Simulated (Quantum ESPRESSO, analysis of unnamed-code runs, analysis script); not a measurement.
# AlH3 (R-3c):H_i, transition levels from a 64-atom cell (Quantum ESPRESSO)

At which Fermi levels does H_i in AlH3 (R-3c) change its charge? Model: a cell of 64 host atoms with 1 H put in.

Calculated with Quantum ESPRESSO 7.5; Quantum ESPRESSO plane-wave DFT, PBEsol, GBRV 1.5 PBEsol potentials.

### 1. The structure

The cell holds 65 atoms: 16 Al and 49 H. Its edges and angles: a = 9.315 Å, b = 9.315 Å, c = 9.315 Å, α = 55.6°, β = 55.6°, γ = 55.6°. It derives from AlH3 (space group R-3c). Nearest the centre at fractional (0.460, 0.107, 0.255): H65 at 0.00 Å, H5 at 1.47 Å, H54 at 1.47 Å, H4 at 1.55 Å, H7 at 1.61 Å, Al1 at 1.64 Å, Al42 at 2.08 Å, H40 at 2.39 Å.

Coordinates:

```xyz
65
Lattice="4.3441 2.5081 7.8486 -4.3441 2.5081 7.8486 0.0000 -5.0161 7.8486" Properties=species:S:1:pos:R:3 pbc="T T T"
Al    0.0000    0.0000    5.8865
Al    0.0000    0.0000    0.0000
H    -0.7544    1.2013    4.9054
H     1.4176    0.0527    4.9054
H     0.6631    1.2540    6.8675
H    -1.4176   -0.0527    6.8675
H     0.7544   -1.2013    6.8675
H    -0.6631   -1.2540    4.9054
Al    0.0000   -2.5081    9.8108
Al    0.0000   -2.5081    3.9243
H    -0.7544   -1.3067    8.8297
H     1.4176   -2.4553    8.8297
H     0.6631   -1.2540   10.7918
H    -1.4176   -2.5608   10.7918
H     0.7544   -3.7094   10.7918
H    -0.6631   -3.7621    8.8297
Al   -2.1720    1.2540    9.8108
Al   -2.1720    1.2540    3.9243
H    -2.9265    2.4553    8.8297
H    -0.7544    1.3067    8.8297
H    -1.5089    2.5081   10.7918
H    -3.5896    1.2013   10.7918
H    -1.4176    0.0527   10.7918
H    -2.8352    0.0000    8.8297
Al   -2.1720   -1.2540   13.7351
Al   -2.1720   -1.2540    7.8486
H    -2.9265   -0.0527   12.7540
H    -0.7544   -1.2013   12.7540
H    -1.5089    0.0000   14.7161
H    -3.5896   -1.3067   14.7161
H    -1.4176   -2.4553   14.7161
H    -2.8352   -2.5081   12.7540
Al    2.1720    1.2540    9.8108
Al    2.1720    1.2540    3.9243
H     1.4176    2.4553    8.8297
H     3.5896    1.3067    8.8297
H     2.8352    2.5081   10.7918
H     0.7544    1.2013   10.7918
H     2.9265    0.0527   10.7918
H     1.5089    0.0000    8.8297
Al    2.1720   -1.2540   13.7351
Al    2.1720   -1.2540    7.8486
H     1.4176   -0.0527   12.7540
H     3.5896   -1.2013   12.7540
H     2.8352    0.0000   14.7161
H     0.7544   -1.3067   14.7161
H     2.9265   -2.4553   14.7161
H     1.5089   -2.5081   12.7540
Al    0.0000    2.5081   13.7351
Al    0.0000    2.5081    7.8486
H    -0.7544    3.7094   12.7540
H     1.4176    2.5608   12.7540
H     0.6631    3.7621   14.7161
H    -1.4176    2.4553   14.7161
H     0.7544    1.3067   14.7161
H    -0.6631    1.2540   12.7540
Al    0.0000    0.0000   17.6594
Al    0.0000    0.0000   11.7729
H    -0.7544    1.2013   16.6783
H     1.4176    0.0527   16.6783
H     0.6631    1.2540   18.6404
H    -1.4176   -0.0527   18.6404
H     0.7544   -1.2013   18.6404
H    -0.6631   -1.2540   16.6783
H     1.5304    0.1427    6.4488
```

Known beforehand: the electronic dielectric constant, (5.00, 5.00, 5.21) along x, y and z, and the static one, (11.75, 11.75, 14.61) along x, y and z, from a response run on this crystal (DFPT, PBEsol, ph.x of Quantum ESPRESSO) at that run's own cell.

The cell's shortest repeat is 8.7 Å.

### 2. Quantum ESPRESSO: the charge states

Each charge needs its own total energy at its own relaxed structure. These runs start from structures relaxed at a lower cutoff in the same cell. A uniform background keeps charged cells neutral.

Method: Quantum ESPRESSO plane-wave DFT, PBEsol, GBRV 1.5 PBEsol potentials. One state in full; the table below says how the others differ.

Input file pw.in:

```
&CONTROL
  calculation = 'relax'
  prefix = 'pwscf'
  outdir = './tmp'
  pseudo_dir = './pseudo'
  tprnfor = .true.
  disk_io = 'low'
  nstep = 70
  forc_conv_thr = 0.00097
  etot_conv_thr = 0.0001
/
&SYSTEM
  ibrav = 0
  nat = 65
  ntyp = 2
  ecutwfc = 40
  ecutrho = 324
  nbnd = 53
  occupations = 'fixed'
  tot_charge = -1
  nosym = .true.
/
&ELECTRONS
  conv_thr = 6d-08
  electron_maxstep = 100
  mixing_beta = 0.5
/
&IONS
  ion_dynamics = 'bfgs'
/
ATOMIC_SPECIES
Al    26.9815 al_pbesol_v1.uspp.F.UPF
H      1.0080 h_pbesol_v1.4.uspp.F.UPF
CELL_PARAMETERS angstrom
   4.3440843242    2.5080583060    7.8486105122
  -4.3440843242    2.5080583060    7.8486105122
   0.0000000000   -5.0161164122    7.8486105112
ATOMIC_POSITIONS crystal
Al     0.2650430645    0.2239908089    0.2700894676
Al     0.0042495270   -0.0021494418   -0.0037391712
[... 1 atom line left out ...]
H      0.3183025110    0.0704174110    0.1798309804
H      0.4498726792    0.3066121438    0.1188927033
[... 1 atom line left out ...]
H      0.2490000786    0.1543110913    0.4975322860
[... 26 atom lines left out ...]
Al     0.4930292946    0.0040460987    0.0008234066
[... 5 atom lines left out ...]
H      0.5468441511    0.2058514236    0.3601442876
[... 1 atom line left out ...]
Al     0.4885959415    0.0095082145    0.4805300175
[... 4 atom lines left out ...]
H      0.7996821708    0.1247588227    0.9507910055
H      0.5458096104    0.2058037014    0.8793823258
[... 2 atom lines left out ...]
H      0.6835708889    0.8918791075    0.0678000099
[... 2 atom lines left out ...]
H      0.7113561390    0.8975533145    0.3342492815
[... 10 atom lines left out ...]
H      0.4761844165    0.0340045768    0.2895220158
K_POINTS crystal
1
0.25 0.25 0.25 1.0
```

Input file pp_potential.in:

```
&INPUTPP
  prefix = 'pwscf'
  outdir = './tmp'
  filplot = 'potential.dat'
  plot_num = 11
/
&PLOT
  nfile = 1
  filepp(1) = 'potential.dat'
  iflag = 3
  output_format = 6
  fileout = 'potential.cube'
/
```

The run is started by

```bash
OMP_NUM_THREADS=1 mpirun -n 4 pw.x -in pw.in > pw.out
OMP_NUM_THREADS=1 mpirun -n 4 pp.x -in pp_potential.in > pp_potential.out
```

Output:

```text
[shortened: banners, details of potentials and solvers, and blank lines are left out]
     bravais-lattice index     =            0
     lattice parameter (alat)  =      17.6021  a.u.
     unit-cell volume          =    3462.3941 (a.u.)^3
     number of atoms/cell      =           65
     number of atomic types    =            2
     number of electrons       =        98.00
     number of Kohn-Sham states=           53
     kinetic-energy cutoff     =      40.0000  Ry
     charge density cutoff     =     324.0000  Ry
     scf convergence threshold =      6.0E-08
     mixing beta               =       0.5000
     number of iterations used =            8  plain     mixing
     energy convergence thresh.=      1.0E-04
     force convergence thresh. =      9.7E-04
     Exchange-correlation= SLA  PW   PSX  PSC
                           (   1   4  10   8   0   0   0)
     nstep                     =           70
     crystal axes: (cart. coord. in units of alat)
               a(1) = (   0.466373   0.269260   0.842612 )
               a(2) = (  -0.466373   0.269260   0.842612 )
               a(3) = (   0.000000  -0.538521   0.842612 )
     PseudoPot. # 1 for Al read from file:
     al_pbesol_v1.uspp.F.UPF
     Pseudo is Ultrasoft + core correction, Zval =  3.0
[...]
PseudoPot. # 2 for H  read from file:
     h_pbesol_v1.4.uspp.F.UPF
     Pseudo is Ultrasoft, Zval =  1.0
     atomic species   valence    mass     pseudopotential
     Al                3.00    26.98150     Al( 1.00)
     H                 1.00     1.00800     H ( 1.00)
     No symmetry found
     site n.     atom                  positions (alat units)
[...]
k = 0.0000-0.0000 0.2967 ( 14823 PWs)   bands (ev):
    -7.4645  -6.3670  -5.3992  -5.2746  -5.2152  -5.0880  -5.0575  -5.0030
[...]
highest occupied, lowest unoccupied level (ev):     2.6311    4.5061
!    total energy              =    -162.47569496 Ry
     estimated scf accuracy    <       0.00000002 Ry
[...]
convergence has been achieved in   9 iterations
     Forces acting on atoms (cartesian axes, Ry/au):
     atom    1 type  1   force =    -0.00022599    0.00022926    0.00048416
[...]
Total force =     0.006517     Total SCF correction =     0.000156
[...]
number of scf cycles    =   1
     number of bfgs steps    =   0
     energy             new  =    -162.4756949620 Ry
     new trust radius        =       0.0018396040 bohr
[...]
ATOMIC_POSITIONS (crystal)
Al               0.2650482430        0.2240235163        0.2700842250
[...]
Self-consistent Calculation
[...]
k = 0.0000-0.0000 0.2967 ( 14823 PWs)   bands (ev):
    -7.4653  -6.3672  -5.3943  -5.2755  -5.2175  -5.0921  -5.0594  -5.0039
[...]
highest occupied, lowest unoccupied level (ev):     2.6378    4.5062
!    total energy              =    -162.47653722 Ry
[...]
convergence has been achieved in   6 iterations
     Forces acting on atoms (cartesian axes, Ry/au):
     atom    1 type  1   force =     0.00014055   -0.00048127   -0.00094134
[...]
Total force =     0.004656     Total SCF correction =     0.000010
[...]
bfgs converged in  20 scf cycles and  19 bfgs steps
[...]
End of BFGS Geometry Optimization
     Final energy             =    -162.4765372235 Ry
[...]
ATOMIC_POSITIONS (crystal)
Al               0.2628470288        0.2246626953        0.2721664630
[...]
JOB DONE.
```

The job ended after 2.9 min (4 MPI ranks of Arm Neoverse V1, shared host; peak memory 0.88 GiB).

The runs, on 4 MPI ranks of Arm Neoverse V1, shared host:

| charge | moment held (μB) | k-points | occupations | outcome | force calls | largest force component (eV/Å) | time |
| --- | --- | --- | --- | --- | --- | --- | --- |
| −1 | no spin | one point at (¼, ¼, ¼) | fixed | converged | 20 | 0.024 | 2.9 min |
| −1 | no spin | 2×2×2 shifted by half a step | fixed | converged | 1 | 0.16 | 34 s |
| +1 | no spin | one point at (¼, ¼, ¼) | fixed | converged | 9 | 0.022 | 76 s |
| +1 | no spin | 2×2×2 shifted by half a step | fixed | converged | 1 | 0.051 | 30 s |
| 0 | 1 | one point at (¼, ¼, ¼) | fixed | converged | 9 | 0.024 | 2.9 min |
| 0 | 1 | 2×2×2 shifted by half a step | fixed | converged | 1 | 0.078 | 83 s |

### 3. Corrections and levels

A charged cell interacts with its periodic copies and the background. The energy of a point charge, screened by the host's static dielectric constant, removes the leading part. The potential at far atoms (Gaussian weight of 0.7 Å), less the host's and less the model's, gives a shift, which enters times the charge.

The host is the defect-free supercell at the same k-points; band edges come from the unit cell, dense mesh. Chemical potentials: Al (fcc) and H (H2 molecule), in the same program.

Quantum ESPRESSO, by state, in eV:

```
charge  moment (μB)  energy over the host, electrons at the valence top  point-charge term  shift at far sites  its spread  correction
    −1            0                                             -11.356              0.206               0.145       0.089       0.060
    +1            0                                             -16.851              0.206              -0.003       0.165       0.203
     0            1                                             -13.629              0.000               0.050       0.162       0.000
```

Potentials at atomic sites for charge −1, some of the atoms:

```
atom  distance from the model charge, at the starting site (Å)  potential less the host's (eV)  point-charge model (eV)
 Al1                                                     1.476                           0.098                    0.352
  H7                                                     2.105                           0.611                    0.138
 H48                                                     2.823                           0.194                    0.028
  H6                                                     2.930                           0.272                    0.008
  H8                                                     3.036                           0.092                    0.005
 H36                                                     3.413                           0.003                   -0.018
Al33                                                     3.595                          -0.041                   -0.021
 H21                                                     3.755                           0.134                   -0.029
 H22                                                     3.903                          -0.022                   -0.038
Al25                                                     3.989                          -0.072                   -0.057
 H62                                                     4.371                           0.072                   -0.060
 H38                                                     4.527                           0.035                   -0.056
Al18                                                     4.583                           0.131                   -0.077
Al17                                                     4.745                          -0.042                   -0.061
 H43                                                     5.097                          -0.019                   -0.071
 H32                                                     5.177                          -0.038                   -0.081
```

Levels between the charges obtained, the lowest state of each, in eV from the valence top:

| level | corrected | uncorrected |
| --- | --- | --- |
| (+1/0) | 3.019 | 3.222 |
| (0/−1) | 2.333 | 2.273 |

Limit set by the element alone; other compounds of these elements are not counted. Chemical potentials from the elements' reference states: Al 0.00 eV, H -0.05 eV. Formation energies (Al-rich), with the Fermi level at the valence top and at the conduction bottom (gap 2.31 eV):

```
charge  at valence top (eV)  at conduction bottom (eV)  correction included (eV)
    +1                -1.00                       1.30                      0.20
     0                 2.02                       2.02                      0.00
    −1                 4.35                       2.04                      0.06
```

Fermi level (eV), lowest formation energy (eV) and a bar from the least value:
```
     0.00      -1.00 
     0.21      -0.79 ###
     0.42      -0.58 #####
     0.63      -0.37 ########
     0.84      -0.16 ###########
     1.05       0.05 ##############
     1.26       0.26 ################
     1.47       0.47 ###################
     1.68       0.68 ######################
     1.89       0.89 #########################
     2.10       1.10 ###########################
     2.31       1.30 ##############################
```

Limit set by the element alone; other compounds of these elements are not counted. Chemical potentials from the elements' reference states: H 0.00 eV, Al -0.16 eV. Formation energy by charge state (H-rich; gap 2.31 eV):

```
charge  at valence top (eV)  at conduction bottom (eV)  correction included (eV)
    +1                -1.06                       1.25                      0.20
     0                 1.96                       1.96                      0.00
    −1                 4.30                       1.99                      0.06
```

| Fermi level (eV) | lowest formation energy (eV) |
| --- | --- |
| 0.00 | -1.06 |
| 0.21 | -0.85 |
| 0.42 | -0.64 |
| 0.63 | -0.43 |
| 0.84 | -0.22 |
| 1.05 | -0.01 |
| 1.26 | 0.20 |
| 1.47 | 0.41 |
| 1.68 | 0.62 |
| 1.89 | 0.83 |
| 2.10 | 1.04 |
| 2.31 | 1.25 |

### 4. What came out

```json
{"gap of the host": "2.31 eV", "formation energy at charge plus 1, Fermi level at the valence top, the exchanged atoms from their elements": "-1.06 eV"}
```

With Quantum ESPRESSO, H_i has no stable level inside the gap between charges −1 and +1 (the lowest state changes at (+1/−1) 2.68 eV), in a gap of 2.31 eV. The largest correction, 0.203 eV at charge +1, is 0.206 eV from the point charge and -0.003 eV from the shift. Of the steps between neighbouring charges, (+1/0) (3.02 eV) and (0/−1) (2.33 eV) lie outside the gap. Where such a step puts a carrier into a host band, it costs more at these k-points than at the band edge (no band-filling term is applied), and its value means little; where the carrier stays bound, the too small gap or a large relaxation puts the step outside. The step into charge 0 lies higher than the step out of it, so by these energies that charge is never the lowest (negative-U order). At charge 0 the farther half of the atoms holds 50 % of the site moments, so the unpaired carrier is spread over the cell. At charge 0 the highest filled level, taken at these k-points, reaches the height of the host's conduction bottom or passes it, so a bound state there is at best a resonance with the band. The largest move off an ideal site is 0.7 Å at charge −1 and 1.1 Å at 0; each charge was relaxed from one start, so a lower structure may have been missed. The added atom ends up to 1.0 Å from its starting site, where the model charge stands; other sites weren't tried, so a charge may sit in a place that isn't its lowest. The potential shift scatters over the far sites; times the charge that is up to 0.16 eV, a measure of how far the corrections hold. At the relaxations' single k-point the defect-free supercell missed the unit cell's energy by 0.02 eV an atom, so the energies were taken again on a 2×2×2 mesh, where forces reach 0.16 eV/Å: the structures are not quite minima there. Under Al-rich conditions the lowest formation energy of the charges run is negative for Fermi levels from 0.00 to 1.00 eV. Under H-rich conditions the lowest formation energy of the charges run is negative for Fermi levels from 0.00 to 1.06 eV. The elemental reference is the H2 molecule, taken at 0 K, with no correction of the binding and no zero-point energy. Limits: periodic copies of the defect are only 8.7 Å apart; PBEsol makes the gap too small and tends to spread out bound carriers; force components of up to 0.16 eV/Å remain in a run at the final settings.

[Logs are printed without paths, hosts, clocks, repeated set-up lines and the standing remarks that a program may print on its own settings, such as how far it seeks lower states.]

[Hosts, paths, dates, database ids (printed as entryN), source tags and the programs' standing remarks are cut or masked in the printed files.]

[Where a table of states has a column of steps, it counts the stored structures, which are thinned; the runs took as many ionic steps or more.]

[For some hosts the program warned that the k-mesh of the response run may be too coarse for force constants and the static dielectric constant; such warnings are not shown here.]
